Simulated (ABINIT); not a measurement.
# Quasiparticle gap of AlAs (F-43m) in ABINIT, part 2 of 3

How does a plane-wave GW calculation on AlAs (F-43m) run from the first input to the gap?

ABINIT 10.8.3; LDA and many-body steps on it, plane waves. Known limits of the many-body steps: not at the basis limit; no spin-orbit coupling; coarse k mesh.

So far. Step 2 (Ground state): The gap is indirect, with the least direct gap 0.49 eV higher.

### 3. Bands along the symmetry lines

Level of this step: DFT, LDA, plane waves, norm-conserving pseudopotentials (ABINIT).

Levels along a band path, at the cheap level, show where the edges lie and whether the meshes to come will hold them.

run.abi reads:

```
acell 3*1.0 Angstrom
rprim 
  0.000000000000 2.830400000000 2.830400000000
  2.830400000000 0.000000000000 2.830400000000
  2.830400000000 2.830400000000 -0.000000000000
ntypat 2
znucl 13 33
natom 2
typat 1 2
xred 
  0.000000000000 0.000000000000 0.000000000000
  0.250000000000 0.250000000000 0.250000000000
pp_dirpath "pseudos"
pseudos "Al.upf, As.upf"
ecut 44
iscf -2
irdden 1
kptopt 0
nkpt 50
kpt 
  0.00000000 0.00000000 0.00000000
  -0.06250000 -0.06250000 0.00000000
  -0.12500000 -0.12500000 0.00000000
  -0.18750000 -0.18750000 0.00000000
  -0.25000000 -0.25000000 0.00000000
  -0.31250000 -0.31250000 0.00000000
  -0.37500000 -0.37500000 0.00000000
  -0.43750000 -0.43750000 0.00000000
  -0.50000000 -0.50000000 0.00000000
  -0.48437500 -0.48437500 0.03125000
  -0.46875000 -0.46875000 0.06250000
  -0.45312500 -0.45312500 0.09375000
  -0.43750000 -0.43750000 0.12500000
  -0.42187500 -0.42187500 0.15625000
  -0.40625000 -0.40625000 0.18750000
  -0.39062500 -0.39062500 0.21875000
  -0.37500000 -0.37500000 0.25000000
  -0.37500000 0.00000000 0.37500000
  -0.32812500 0.00000000 0.32812500
  -0.28125000 0.00000000 0.28125000
  -0.23437500 0.00000000 0.23437500
  -0.18750000 0.00000000 0.18750000
  -0.14062500 0.00000000 0.14062500
  -0.09375000 0.00000000 0.09375000
  -0.04687500 0.00000000 0.04687500
  0.00000000 0.00000000 0.00000000
  0.00000000 0.00000000 0.06250000
  0.00000000 0.00000000 0.12500000
  0.00000000 0.00000000 0.18750000
  0.00000000 0.00000000 0.25000000
  0.00000000 0.00000000 0.31250000
  0.00000000 0.00000000 0.37500000
  0.00000000 0.00000000 0.43750000
  -0.00000000 -0.00000000 0.50000000
  -0.06250000 -0.03125000 0.46875000
  -0.12500000 -0.06250000 0.43750000
  -0.18750000 -0.09375000 0.40625000
  -0.25000000 -0.12500000 0.37500000
  -0.31250000 -0.15625000 0.34375000
  -0.37500000 -0.18750000 0.31250000
  -0.43750000 -0.21875000 0.28125000
  -0.50000000 -0.25000000 0.25000000
  -0.50000000 -0.28125000 0.21875000
  -0.50000000 -0.31250000 0.18750000
  -0.50000000 -0.34375000 0.15625000
  -0.50000000 -0.37500000 0.12500000
  -0.50000000 -0.40625000 0.09375000
  -0.50000000 -0.43750000 0.06250000
  -0.50000000 -0.46875000 0.03125000
  -0.50000000 -0.50000000 0.00000000
istwfk *1
nband 23
nbdbuf 5
tolwfr 1e-07
nstep 50
prtwf 0
prtvol 0
indata_prefix "in"
outdata_prefix "out"
tmpdata_prefix "tmp"
```

The run is started by

```console
> OMP_NUM_THREADS=1 mpirun -n 4 abinit run.abi > log
```

Numbers of over 12 decimals in the logs are rounded to 6 here.

Output:

```text
.Version 10.8.3 of ABINIT. v10.8.2 released Aug 2026.

 Symmetries : space group F-4 3 m (#216); Bravais cF (face-center cubic)
[... echo of the input left out ...]
== DATASET  1 ==================================================================
-   mpi_nproc: 4, omp_nthreads: 1 (-1 if OMP is not activated)

--- !DatasetInfo
iteration_state: {dtset: 1, }
dimensions: {natom: 2, nkpt: 50, mband: 23, nsppol: 1, nspinor: 1, nspden: 1, mpw: 4314, }
cutoff_energies: {ecut:  44.0, pawecutdg:  -1.0, }
electrons: {nelect:   2.60000000E+01, charge:   0.00000000E+00, occopt:   1.00000000E+00, tsmear:   1.00000000E-02, }

 Real(R)+Recip(G) space primitive vectors, cartesian coordinates (Bohr,Bohr^-1):
 R(1)=  0.0000000  5.3486808  5.3486808  G(1)= -0.0934810  0.0934810  0.0934810
 R(2)=  5.3486808  0.0000000  5.3486808  G(2)=  0.0934810 -0.0934810  0.0934810
 R(3)=  5.3486808  5.3486808  0.0000000  G(3)=  0.0934810  0.0934810 -0.0934810
 Unit cell volume ucvol=  3.0603426E+02 bohr^3
 Angles (23,13,12)=  6.00000000E+01  6.00000000E+01  6.00000000E+01 degrees

 getcut: wavevector=  0.0000  0.0000  0.0000  ngfft=  48  48  48
         ecut(hartree)=     44.000   => boxcut(ratio)=   2.12514

--- Pseudopotential description ------------------------------------------------
- Al Generated using ONCVPSP code by D. R. Hamann
- 13.00000   3.00000  180309                  znucl, zion, pspdat
12 -1012 2 -1 1854                            pspcod,pspxc,lmax,lloc,mmax
     nproj     2     2     2
  pspatm : epsatm=    0.57439143
         --- l  ekb(1:nproj) -->
             0    5.725870    0.726131
             1    6.190420    0.914022
             2   -4.229503   -0.925599
 pspatm: atomic psp has been read  and splines computed

- As Generated using ONCVPSP code by D. R. Hamann
- 33.00000  23.00000  180309                  znucl, zion, pspdat
12 -1012 2 -1 1326                            pspcod,pspxc,lmax,lloc,mmax
     nproj     2     2     2
  pspatm : epsatm=   24.70505022
         --- l  ekb(1:nproj) -->
[...]
pspatm: atomic psp has been read  and splines computed

--------------------------------------------------------------------------------

================================================================================
 prteigrs : about to open file out_EIG
 Non-SCF case, kpt    1 (  0.00000  0.00000  0.00000), residuals and eigenvalues=
  3.23E-08  8.71E-09  2.23E-08  5.51E-08  4.86E-08  6.10E-08  9.01E-08  2.46E-08
  2.36E-08  3.48E-08  2.34E-08  3.45E-08  4.11E-08  4.85E-08  2.04E-08  3.31E-08
  1.00E-07  7.51E-08  4.19E-08  8.33E-08  2.01E-08  3.13E-08  8.91E-08
 -6.5650E+00 -4.5028E+00 -4.5028E+00 -4.5028E+00 -1.1032E+00 -1.1032E+00
 -1.1032E+00 -1.1028E+00 -1.1028E+00 -2.7255E-01  1.6556E-01  1.6556E-01
  1.6556E-01  2.3293E-01  3.2201E-01  3.2201E-01  3.2201E-01  4.8256E-01
  4.9944E-01  4.9944E-01  5.8253E-01  5.8253E-01  5.8253E-01
[...]
5.0956E-01  5.2381E-01  6.0037E-01  6.0037E-01  6.2167E-01
[...]
Non-SCF case, kpt   49 ( -0.50000 -0.46875  0.03125), residuals and eigenvalues=
[...]
6.2508E-01  6.2601E-01  6.5866E-01  6.6210E-01  6.8663E-01
 Non-SCF case, kpt   50 ( -0.50000 -0.50000  0.00000), residuals and eigenvalues=
[...]
-1.1032E+00 -1.1028E+00 -1.1027E+00 -2.0114E-01 -3.4538E-02  8.5664E-02
  8.5664E-02  2.1503E-01  2.4667E-01  5.4025E-01  5.4025E-01  5.9008E-01
  6.3029E-01  6.3029E-01  6.4491E-01  6.5180E-01  6.8061E-01

--- !ResultsGS
iteration_state: {dtset: 1, }
comment   : Summary of ground state results
lattice_vectors:
- [  0.0000000,   5.3486808,   5.3486808, ]
- [  5.3486808,   0.0000000,   5.3486808, ]
- [  5.3486808,   5.3486808,  -0.0000000, ]
lattice_lengths: [   7.56418,    7.56418,    7.56418, ]
lattice_angles: [ 60.000,  60.000,  60.000, ] # degrees, (23, 13, 12)
lattice_volume:   3.0603426E+02
convergence: {deltae:  0.000E+00, res2:  0.000E+00, residm:  9.996E-08, diffor:  0.000E+00, }
etotal    :  -3.10714259E+02
entropy   :   0.00000000E+00
fermie    :   1.65555703E-01
cartesian_stress_tensor: null
pressure_GPa: null
xred      :
- [  0.0000E+00,   0.0000E+00,   0.0000E+00, Al]
- [  2.5000E-01,   2.5000E-01,   2.5000E-01, As]
cartesian_forces: null
force_length_stats: {min: null, max: null, mean: null, }

 Integrated electronic density in atomic spheres:
 ------------------------------------------------
 Atom  Sphere_radius  Integrated_density
[...]
================================================================================

 ----iterations are completed or convergence reached----

 Mean square residual over all n,k,spin=   49.509E-09; max=  99.961E-09
 reduced coordinates (array xred) for    2 atoms
       0.000000000000      0.000000000000      0.000000000000
       0.250000000000      0.250000000000      0.250000000000

 cartesian coordinates (angstrom) at end:
    1      0.000000     0.000000     0.000000
    2      1.415200     1.415200     1.415200
 length scales=  1.889726125908  1.889726125908  1.889726125908 bohr
              =  1.000000000000  1.000000000000  1.000000000000 angstroms
 prteigrs : about to open file out_EIG
 Eigenvalues (hartree) for nkpt=  50  k points:
 kpt#   1, nband= 23, wtk=  1.00000, kpt=  0.0000  0.0000  0.0000 (reduced coord)
[...]
kpt#   2, nband= 23, wtk=  1.00000, kpt= -0.0625 -0.0625  0.0000 (reduced coord)
[...]
kpt#   3, nband= 23, wtk=  1.00000, kpt= -0.1250 -0.1250  0.0000 (reduced coord)
[...]
kpt#  49, nband= 23, wtk=  1.00000, kpt= -0.5000 -0.4687  0.0313 (reduced coord)
[...]
0.53923    0.57942    0.62508    0.62601    0.65866    0.66210    0.68663
 kpt#  50, nband= 23, wtk=  1.00000, kpt= -0.5000 -0.5000  0.0000 (reduced coord)
  -6.56497   -4.50276   -4.50276   -4.50276   -1.10326   -1.10316   -1.10316   -1.10282
  -1.10275   -0.20114   -0.03454    0.08566    0.08566    0.21503    0.24667    0.54025
   0.54025    0.59008    0.63029    0.63029    0.64491    0.65180    0.68061

== END DATASET(S) ==============================================================
================================================================================

 -outvars: echo values of variables after computation  --------
            nband          23
             nkpt          50
          spgroup         216
 [... the other variables as echoed above ...]

 Calculation completed.
```

It took 15 s on 4 MPI ranks of Arm Neoverse V2, shared host; peak memory 0.34 GiB; 61 s of CPU time.

This step gave:

* gap: 1.346 eV
* k of the valence top: 0, 0, 0
* k of the conduction bottom: -0.5, -0.5, 0
* least direct gap: 1.833 eV

The gap is 1.346 eV, as in the run before at this level.

The electronic bands at the labelled points (eV, zero at the top of the highest filled band):

```
    point  band 10  band 11  band 12  band 13  band 14  band 15  band 16  band 17
        Γ   -11.92     0.00     0.00     0.00     1.83     4.26     4.26     4.26
  halfway   -11.15    -3.26    -1.34    -1.34     2.51     3.68     6.79     6.79
        X    -9.98    -5.45    -2.17    -2.17     1.35     2.21    10.20    10.20
  halfway    -9.97    -5.37    -2.73    -2.08     1.71     2.95     9.44     9.45
        U   -10.01    -5.19    -3.43    -1.80     2.15     4.90     8.11     8.20
jump to K   -10.01    -5.19    -3.43    -1.80     2.15     4.90     8.11     8.20
  halfway   -11.09    -3.72    -2.01    -0.46     3.60     4.87     5.14     5.83
        Γ   -11.92     0.00     0.00     0.00     1.83     4.26     4.26     4.26
  halfway   -11.35    -3.42    -0.48    -0.48     2.48     4.88     4.88     6.32
        L   -10.52    -5.59    -0.82    -0.82     2.01     4.65     4.65     7.59
  halfway   -10.26    -5.28    -2.71    -1.55     3.59     4.17     6.62     7.57
        W    -9.95    -5.10    -3.20    -2.84     4.26     5.57     5.62     5.99
  halfway    -9.96    -5.30    -2.70    -2.55     2.42     3.32     8.03     8.77
        X    -9.98    -5.45    -2.17    -2.17     1.35     2.21    10.20    10.20
```

The electronic bands as a text plot (rows in eV, shown from -8.0 to 6.8 only):

```
    6.5 |    +++           +++              +         ++++ ++
    5.9 |    +              +++++++                  +   +++
    5.3 |  ++                 +++  ++      +        +    +++
    4.6 | +              ++     ++++++   +++++++++++   ++   +
    4.0 |++  +                     ++++++           ++++++++
    3.4 |  ++ ++        +     +++++                  ++     ++
    2.8 |    ++++++    +   +++     ++    +++        +         ++
    2.2 | +     ++ ++++  ++          +  +   ++++++++         ++ +
    1.6 |+        +++++++             ++                       ++
    0.9 |
    0.3 |
   -0.3 |****                   *************
   -0.9 |    *              ****   ***       ********
   -1.5 |  ** ****        **     ****    **         ***
   -2.1 |    *    ********      *                    * **     ***
   -2.8 |              **     ** **        *          *  ******
   -3.4 |     **         *****              *          *****
   -4.0 |       **              *            **
   -4.6 |         *         ****
   -5.2 |          *********                   **   *************
   -5.8 |                                        ***
   -6.5 |
   -7.1 |
   -7.7 |
         Γ           X  U|K            Γ         L        W     X
```

### 4. Empty states on the mesh, 4×4×4 mesh, 1172 bands

The sums over transitions need many empty states on a uniform mesh; this step solves for them.

run.abi reads:

```
acell 3*1.0 Angstrom
rprim 
  0.000000000000 2.830400000000 2.830400000000
  2.830400000000 0.000000000000 2.830400000000
  2.830400000000 2.830400000000 -0.000000000000
ntypat 2
znucl 13 33
natom 2
typat 1 2
xred 
  0.000000000000 0.000000000000 0.000000000000
  0.250000000000 0.250000000000 0.250000000000
pp_dirpath "pseudos"
pseudos "Al.upf, As.upf"
ecut 44
ngkpt 4 4 4
nshiftk 1
shiftk 0 0 0
kptopt 1
chksymbreak 0
irdden 1
istwfk *1
nband 1172
prtvol 0
optdriver 6
gwr_task "HDIAGO"
paral_kgb 0
occopt 1
indata_prefix "in"
outdata_prefix "out"
tmpdata_prefix "tmp"
```

Output:

```text
[banner, memory and clock lines left out]
.Version 10.8.3 of ABINIT. v10.8.2 released Aug 2026.

 Symmetries : space group F-4 3 m (#216); Bravais cF (face-center cubic)
[... echo of the input left out ...]
== DATASET  1 ==================================================================
-   mpi_nproc: 4, omp_nthreads: 1 (-1 if OMP is not activated)

--- !DatasetInfo
iteration_state: {dtset: 1, }
dimensions: {natom: 2, nkpt: 8, mband: 1172, nsppol: 1, nspinor: 1, nspden: 1, mpw: 4314, }
cutoff_energies: {ecut:  44.0, pawecutdg:  -1.0, }
electrons: {nelect:   2.60000000E+01, charge:   0.00000000E+00, occopt:   1.00000000E+00, tsmear:   1.00000000E-02, }

.Using double precision arithmetic; gwpc =  8

- Reading GS density from: in_DEN

--- Pseudopotential description ------------------------------------------------
- Al Generated using ONCVPSP code by D. R. Hamann
- 13.00000   3.00000  180309                  znucl, zion, pspdat
12 -1012 2 -1 1854                            pspcod,pspxc,lmax,lloc,mmax
     nproj     2     2     2
  pspatm : epsatm=    0.57439143
         --- l  ekb(1:nproj) -->
             0    5.725870    0.726131
             1    6.190420    0.914022
             2   -4.229503   -0.925599
 pspatm: atomic psp has been read  and splines computed

- As Generated using ONCVPSP code by D. R. Hamann
- 33.00000  23.00000  180309                  znucl, zion, pspdat
12 -1012 2 -1 1326                            pspcod,pspxc,lmax,lloc,mmax
     nproj     2     2     2
  pspatm : epsatm=   24.70505022
         --- l  ekb(1:nproj) -->
             0    4.065557   -2.237212
             1   -6.627970   -2.087645
             2  -10.058836   -4.332574
 pspatm: atomic psp has been read  and splines computed

   6.57265483E+02                                ecore*ucvol(ha*bohr**3)

 Total charge density [el/Bohr^3]
)     Maximum=    7.0823E+00  at reduced coord.    0.2083    0.2708    0.3125
)     Minimum=    1.3975E-03  at reduced coord.    0.0000    0.0000    0.0000
   Integrated=    2.6000E+01

 === KS gaps after direct diagonalization ===
 Indirect band gap semiconductor
 Fundamental gap:     1.346 (eV)
   VBM:     4.505 (eV) at k: [ 0.0000E+00,  0.0000E+00,  0.0000E+00]
   CBM:     5.851 (eV) at k: [ 5.0000E-01,  5.0000E-01,  0.0000E+00]
 Direct gap:         1.833 (eV) at k: [ 0.0000E+00,  0.0000E+00,  0.0000E+00]

== END DATASET(S) ==============================================================

 -outvars: echo values of variables after computation  --------
           etotal      0.0000000000E+00
            nband        1172
             nkpt           8
          spgroup         216
 [... the other variables as echoed above ...]

 Calculation completed.
```

Wall time 1.7 min (4 MPI ranks); peak memory 4.4 GiB.

Numbers from this step:

```
gap                                                           : 1.346 eV
k of the valence top                                          : 0, 0, 0
k of the conduction bottom                                    : 0.5, 0.5, 0
least direct gap                                              : 1.833 eV
k points computed                                             : 8
lowest point of the top converged band, above the valence top : 486.4786 eV
```

On this mesh the gap is 1.346 eV.

### 5. Screening, 4×4×4 mesh, 806 bands, screening to 466.9 eV

The RPA dielectric matrix is built and inverted for each q.

This step: RPA screening on LDA, plane waves, norm-conserving pseudopotentials.

run.abi, as its differences from that of step 4:

```diff
@@ -20,10 +20,11 @@
 chksymbreak 0
-irdden 1
 istwfk *1
-nband 1172
-prtvol 0
-optdriver 6
-gwr_task "HDIAGO"
-paral_kgb 0
 occopt 1
+irdwfk 1
+optdriver 3
+nband 806
+ecuteps 17.16
+inclvkb 2
+awtr 1
+symchi 1
 indata_prefix "in"
```

Output:

```text
.Version 10.8.3 of ABINIT. v10.8.2 released Aug 2026.

 Symmetries : space group F-4 3 m (#216); Bravais cF (face-center cubic)
[... echo of the input left out ...]
== DATASET  1 ==================================================================
-   mpi_nproc: 4, omp_nthreads: 1 (-1 if OMP is not activated)

--- !DatasetInfo
iteration_state: {dtset: 1, }
dimensions: {natom: 2, nkpt: 8, mband: 806, nsppol: 1, nspinor: 1, nspden: 1, mpw: 4314, }
cutoff_energies: {ecut:  44.0, pawecutdg:  -1.0, }
electrons: {nelect:   2.60000000E+01, charge:   0.00000000E+00, occopt:   1.00000000E+00, tsmear:   1.00000000E-02, }

 SCREENING: Calculation of the susceptibility and dielectric matrices

 Based on a program developped by R.W. Godby, V. Olevano, G. Onida, and L. Reining.
 Incorporated in ABINIT by V. Olevano, G.-M. Rignanese, and M. Torrent.
.Using double precision arithmetic ; gwpc =  8

[... cell and pseudopotentials left out ...]
--------------------------------------------------------------------------------

 ==== K-mesh for the wavefunctions ====
 Number of points in the irreducible wedge :     8
[... list of points left out ...]
 Together with 24 symmetry operations and time-reversal symmetry
 yields    64 points in the full Brillouin Zone.

 ==== Q-mesh for the screening function ====
 Number of points in the irreducible wedge :     8
[... list of points left out ...]
 Together with 24 symmetry operations and time-reversal symmetry
 yields    64 points in the full Brillouin Zone.

 setmesh: FFT mesh size selected  =    40x   40x   40
          total number of points  =        64000

 vcoul_init : cutoff-mode = AUXILIARY_FUNCTION
 q-points for optical limit:   1
     1)      0.000010    0.000020    0.000030

- screening: taking advantage of time-reversal symmetry
- Maximum band index for partially occupied states nbvw = 13
- Remaining bands to be divided among processors   nbcw = 793
- Number of bands treated by each node ~198

 Number of electrons calculated from density =   26.0000; Expected =   26.0000
 average of density, n =  0.084958
 r_s =    1.4111
 omega_plasma =   28.1162 [eV]

 calculating chi0 at frequencies [eV] :
  1    0.000000E+00    0.000000E+00
  2    0.000000E+00    2.811624E+01

--------------------------------------------------------------------------------
  q-point number  1        q = ( 0.000000, 0.000000, 0.000000) [r.l.u.]
--------------------------------------------------------------------------------
[... chi0 elements left out ...]
 For q-point:  0.000010 0.000020 0.000030
  dielectric constant =  15.7847
  dielectric constant without local fields =  17.6406

  Average fulfillment of the sum rule on Im[epsilon] for q-point    1 :    100.61  [%]
[... wings left out ...]
  q-point number  2        q = ( 0.250000, 0.000000, 0.000000) [r.l.u.]
--------------------------------------------------------------------------------
[... chi0 elements left out ...]
  Average fulfillment of the sum rule on Im[epsilon] for q-point    2 :    106.77  [%]

 [... 6 further q-points ...]
```

Run time: 22 min. Hardware: 4 MPI ranks; peak memory 7.8 GiB.

This step gave:

| Item | Value |
| --- | --- |
| ε∞ with local fields, on this mesh, along the program's q direction | 15.78 |
| the same without local fields | 17.64 |
| plasma frequency | 28.12 eV |
| plane waves in the screening matrix | 1037 |

Local fields lower ε∞ by 11 %. On a Γ-centred mesh this coarse the value itself is usually too large, while a short band sum pulls it down.

[end of part 2 of 3]

[Paths, hosts, dates, memory and timing lines, banners, echoed tables and standing remarks are left out of the program output.]

[Logs are printed without paths, hosts, clocks, repeated set-up lines and the standing remarks that a program may print on its own settings, such as how far it seeks lower states.]

[Runs of the session that timed out or met a known fault of the program may be left out.]

[Hosts, paths, dates, database ids (printed as entryN), source tags and the programs' standing remarks are cut or masked in the printed files.]

[G0W0 gaps are taken among the corrected bands and points alone; a level outside them can change the order at an edge.]

[Where the unnamed code stands beside ABINIT at settings called matched, ABINIT's density can come from a denser mesh and the files from another edition; pairs whose starting gaps differed by over 0.03 eV were left out, so agreement reads better than it is.]
